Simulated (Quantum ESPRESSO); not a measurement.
# MgB2 (P6/mmm): zone-centre phonons

Which modes does MgB2 (P6/mmm) have at the zone centre?

Main program and level: Quantum ESPRESSO 7.5; DFT LDA, scalar-relativistic, plane waves, PseudoDojo norm-conserving pseudopotentials.

The experiments to compare with:

For MgB2, AlB2-type hexagonal (polycrystalline, reacted from the elements at 850 C in Ta capsules), “MgB2 under pressure: phonon calculations, Raman spectroscopy, and optical reflectance” (2001, arxiv:cond-mat/0105402) gives, by x-ray powder diffraction: lattice constant a 308.63 ± 0.03 pm; lattice constant c 352.34 ± 0.03 pm.

“Multi-Gap Superconductivity in MgB2: Magneto-Raman Spectroscopy” (2007, arxiv:0710.2801) quotes from earlier work for MgB2, hexagonal AlB2-type (single crystals, earlier experiments, 300 K): Raman mode (E2g boron stretching mode at Gamma) about 635 cm⁻¹ [Rounded summary of several literature measurements; very broad, strongly anharmonic line …].

This is a report of a sequence of runs, with most program output left out.

### 1. Set-up

It takes space group P6/mmm (No. 191, hexagonal). The conventional cell has a = 3.085 Å, b = 3.085 Å, c = 3.523 Å, α = 90.00°, β = 90.00°, γ = 120.00°. Nearest to Mg lie 12 B at 2.51 Å. Nearest to B lie 3 B at 1.78 Å and 6 Mg at 2.51 Å. Farther neighbours are not listed.

Coordinates:

```cif
data_structure
_symmetry_space_group_name_H-M 'P6/mmm'
_symmetry_Int_Tables_number 191
_cell_length_a 3.0850
_cell_length_b 3.0850
_cell_length_c 3.5230
_cell_angle_alpha 90.000
_cell_angle_beta 90.000
_cell_angle_gamma 120.000
_cell_volume 29.04
loop_
_atom_site_label
_atom_site_type_symbol
_atom_site_symmetry_multiplicity
_atom_site_Wyckoff_symbol
_atom_site_fract_x
_atom_site_fract_y
_atom_site_fract_z
_atom_site_occupancy
Mg1 Mg 1 a 0.00000 0.00000 0.00000 1
B1 B 2 d 0.33333 0.66667 0.50000 1
```

### 2. A first look

Before anything dear is run, a loose run with smearing shows whether this is a metal and how far the cell is from rest.

probe.in reads:

```
 &control
    calculation='scf',
    prefix='x',
    outdir='./tmp',
    pseudo_dir='./pseudo',
    tprnfor=.true.,
    tstress=.true.,
    verbosity='high',
 /
 &system
    ibrav=4,
    celldm(1)=5.82980509,
    celldm(3)=1.14197731,
    nat=3,
    ntyp=2,
    ecutwfc=84.0,
    occupations='smearing',
    smearing='gaussian',
    degauss=0.01,
 /
 &electrons
    conv_thr=1.0d-07,
    mixing_beta=0.7,
    electron_maxstep=100,
 /
ATOMIC_SPECIES
 Mg     24.3050  Mg.upf
 B      10.8100  B.upf
ATOMIC_POSITIONS crystal
 Mg     0.000000000   0.000000000   0.000000000
 B      0.333333333   0.666666667   0.500000000
 B      0.666666667   0.333333333   0.500000000
K_POINTS automatic
 6 6 6 0 0 0
```

Started as:

```sh
$ OMP_NUM_THREADS=1 mpirun -n 4 pw.x -nk 4 -in probe.in > probe.out
```

Wall time 2.5 s (4 MPI ranks of AMD EPYC 9R45, shared host).

This step gave:

- volume per atom: 9.679 Å³
- pressure: -7.284 GPa
- gap on the k-mesh: 0 eV

No gap opens on this mesh, so smearing is kept; the start stands at -7.3 GPa.

### 3. Relaxation

The relaxation runs at a cutoff a fifth above that of the response, since stress converges more slowly with the basis than frequencies do. Forces and stress are brought to rest with tight thresholds.

relax.in reads:

```
 &control
    calculation='vc-relax',
    prefix='x',
    outdir='./tmp',
    pseudo_dir='./pseudo',
    tprnfor=.true.,
    tstress=.true.,
    forc_conv_thr=2.0d-05,
    etot_conv_thr=1.0d-07,
    nstep=40,
 /
 &system
    ibrav=4,
    celldm(1)=5.82980509,
    celldm(3)=1.14197731,
    nat=3,
    ntyp=2,
    ecutwfc=101,
    occupations='smearing',
    smearing='mv',
    degauss=0.02,
 /
 &electrons
    conv_thr=1.0d-11,
    mixing_beta=0.7,
    electron_maxstep=100,
 /
 &ions
 /
 &cell
    press_conv_thr=0.2,
 /
ATOMIC_SPECIES
 Mg     24.3050  Mg.upf
 B      10.8100  B.upf
ATOMIC_POSITIONS crystal
 Mg     0.000000000   0.000000000   0.000000000
 B      0.333333333   0.666666667   0.500000000
 B      0.666666667   0.333333333   0.500000000
K_POINTS automatic
 15 15 10 0 0 0
```

Started as:

```sh
$ OMP_NUM_THREADS=1 mpirun -n 4 pw.x -nk 4 -in relax.in > relax.out
```

Elapsed: 50 s, on 4 MPI ranks.

Relaxation path:

| step | energy less that of the first step (eV) | largest force (eV/Å) | pressure (GPa) | volume (Å³) |
| --- | --- | --- | --- | --- |
| 1 | 0.0000 | 0.0000 | -7.38 | 29.04 |
| 2 | -0.0315 | 0.0000 | -1.64 | 27.96 |
| 3 | -0.0332 | 0.0000 | 0.02 | 27.66 |
| 4 | -0.0334 | 0.0000 | 0.06 | 27.64 |
| 5 | -0.0334 | 0.0000 | 0.01 | 27.63 |
| 6 | -0.0334 | 0.0000 | 0.00 | 27.63 |
| 7 | -0.0334 | 0.0000 | 0.00 | 27.63 |

| conventional cell, symmetrised | before | after | change |
| --- | --- | --- | --- |
| a (Å) | 3.085 | 3.035 | -1.6 % |
| b (Å) | 3.085 | 3.035 | -1.6 % |
| c (Å) | 3.523 | 3.463 | -1.7 % |
| volume (Å³/atom) | 9.68 | 9.21 | -4.8 % |

The relaxed structure:

```
CELL_PARAMETERS angstrom
3.03550 0.00000 0.00000
-1.51775 2.62882 0.00000
0.00000 0.00000 3.46282
ATOMIC_POSITIONS crystal
Mg 0.00000 0.00000 0.00000
B 0.33333 0.66667 0.50000
B 0.66667 0.33333 0.50000
```

The last row of the table of steps is pw.x's closing run on a basis chosen anew for the final cell, so its energy can jump.

This step gave:

```yaml
volume_per_atom: 9.211 Å³
pressure: -0.002 GPa
```

The volume changes by -4.8 % from the cell with which this run began.

### 4. Ground state

The response is built on this ground state, so it is converged far tighter than an energy would need. Smearing stays on, as the first look found no gap above 0.3 eV.

scf.in reads:

```
 &control
    calculation='scf',
    prefix='x',
    outdir='./tmp',
    pseudo_dir='./pseudo',
    tprnfor=.true.,
    tstress=.true.,
 /
 &system
    ibrav=4,
    celldm(1)=5.7362607,
    celldm(3)=1.14077609,
    nat=3,
    ntyp=2,
    ecutwfc=84.0,
    occupations='smearing',
    smearing='mv',
    degauss=0.02,
 /
 &electrons
    conv_thr=1.0d-12,
    mixing_beta=0.7,
    electron_maxstep=100,
 /
ATOMIC_SPECIES
 Mg     24.3050  Mg.upf
 B      10.8100  B.upf
ATOMIC_POSITIONS crystal
 Mg     0.000000000   0.000000000   0.000000000
 B      0.333333333   0.666666667   0.500000000
 B      0.666666667   0.333333333   0.500000000
K_POINTS automatic
 15 15 10 0 0 0
```

Started as:

```sh
$ OMP_NUM_THREADS=1 mpirun -n 4 pw.x -nk 4 -in scf.in > scf.out
```

It took 8.4 s on 4 MPI ranks; 33 s of CPU time.

Numbers from this step:

| Quantity | Value |
| --- | --- |
| pressure | -0.03233 GPa |

The cell stands at -0.032 GPa, close enough for phonons.

### 5. Linear response at Γ

At q = 0 one unit cell holds all displacements; symmetry groups them into irreducible representations that are solved one by one. With smeared occupations no response to a homogeneous field can be asked.

ph.in reads:

```
phonons
 &inputph
    prefix='x',
    outdir='./tmp',
    fildyn='g.dyn',
    tr2_ph=1.0d-18,
    alpha_mix(1)=0.4,
    nmix_ph=8,
 /
0.000000000000 0.000000000000 0.000000000000
```

Started as:

```sh
$ OMP_NUM_THREADS=1 mpirun -n 4 ph.x -nk 4 -in ph.in > ph.out
```

Wall time 2.2 min (4 MPI ranks).

This step gave:

- largest acoustic frequency at the zone centre before the sum rule: 13.7 cm⁻¹
- highest optical zone-centre mode (no LO-TO term): 706.8 cm⁻¹
- lowest optical zone-centre mode: 346.1 cm⁻¹

The acoustic modes at Γ come out as far as 13.7 cm⁻¹ from zero, where they should vanish, a sizeable error of basis and grid.

### 6. Modes with the sum rule

A rigid shift of the crystal must cost nothing, but grids and finite bases break this; the acoustic sum rule is imposed before the matrix is diagonalised again.

dynmat.in reads:

```
 &input
    fildyn='g.dyn',
    asr='crystal',
    fileig='dynmat.eig',
 /
```

Started as:

```sh
$ dynmat.x -in dynmat.in > dynmat.out
```

It took 0.6 s on 1 thread.

Unit eigenvectors of the mass-weighted matrix after the sum rule; no LO-TO term. Modes at Γ, with each element's share of the kinetic energy:

| mode | frequency (cm⁻¹) | symmetry | Mg % | B % |
| --- | --- | --- | --- | --- |
| 1 | 0.0 | acoustic | 53 | 47 |
| 2 | 0.0 | acoustic | 53 | 47 |
| 3 | 0.0 | acoustic | 53 | 47 |
| 4 | 346.2 | E1u | 47 | 53 |
| 5 | 346.2 | E1u | 47 | 53 |
| 6 | 416.3 | A2u | 47 | 53 |
| 7 | 601.7 | E2g | 0 | 100 |
| 8 | 601.7 | E2g | 0 | 100 |
| 9 | 706.8 | B1g | 0 | 100 |

Displacements in mode 5 (346.2 cm⁻¹), the largest set to 1:
```
Mg1 -0.41  0.89  0.00
B2   0.46 -1.00  0.00
B3   0.46 -1.00  0.00
```

Displacements in mode 8 (601.7 cm⁻¹), the largest set to 1:
```
Mg1  0.00  0.00  0.00
B2   0.22  1.00  0.00
B3  -0.22 -1.00  0.00
```

The rule moves no optical mode by more than 0.3 cm⁻¹.

### 7. Results

| Property | Result |
| --- | --- |
| space group after relaxation | P6/mmm |
| volume per atom | 9.21 Å³ |
| highest optical zone-centre mode (no LO-TO term) | 706.8 cm⁻¹ |
| lowest optical zone-centre mode | 346.1 cm⁻¹ |
| imaginary optical modes at the zone centre (no q mesh in this session) | none |

At the LDA level the optical modes of MgB2 (P6/mmm) at the zone centre run from 346 to 707 cm⁻¹. Of the 6 optical modes, 3 are infrared active alone, 2 are Raman active alone and 1 is silent; inversion symmetry keeps the two sets apart. Left out of this account: PBE with PseudoDojo NC, since it is gradient-corrected and no frozen-mode check or second program bears its response out; PBEsol with PseudoDojo NC, since it is gradient-corrected and no frozen-mode check or second program bears its response out. What is said of the levels holds for those shown. These are harmonic frequencies at zero temperature: anharmonic shifts and linewidths and thermal expansion are left out. In a metal the frequencies hang on the k mesh and the smearing, most of all near Kohn anomalies.

Comparison with the measured values:

| quantity | measured | LDA PseudoDojo norm-conserving, Quantum ESPRESSO |
| --- | --- | --- |
| lattice constant a (Å) | 3.086 | 3.035 (-1.6 %) |
| lattice constant c (Å) | 3.523 | 3.463 (-1.7 %) |
| Raman mode, E2g boron stretching mode … (cm⁻¹) | 635 | 602 (-5.2 %) |

Measured values from arxiv:cond-mat/0105402 (2001) and arxiv:0710.2801 (2007).

Verdict: The lattice constant a is off by -1.6 %: a clear miss. The lattice constant c is off by -1.7 %: fair agreement. The Raman mode is off by -5.2 %: fair agreement. The grades are ours: good and fair within 0.7 and 1.5 % for the lattice constant a, 0.8 and 2 % for the lattice constant c and 3 and 7 % for the Raman mode. Zero-point motion and thermal expansion (measured at up to 300 K) are not in the computed lattice constants and Raman mode.

[Host names and launcher messages were left out of these logs when they were recorded.]

[Logs are printed without paths, hosts, clocks, repeated set-up lines and the standing remarks that a program may print on its own settings, such as how far it seeks lower states.]

[Hosts, paths, dates, database ids (printed as entryN), source tags and the programs' standing remarks are cut or masked in the printed files.]
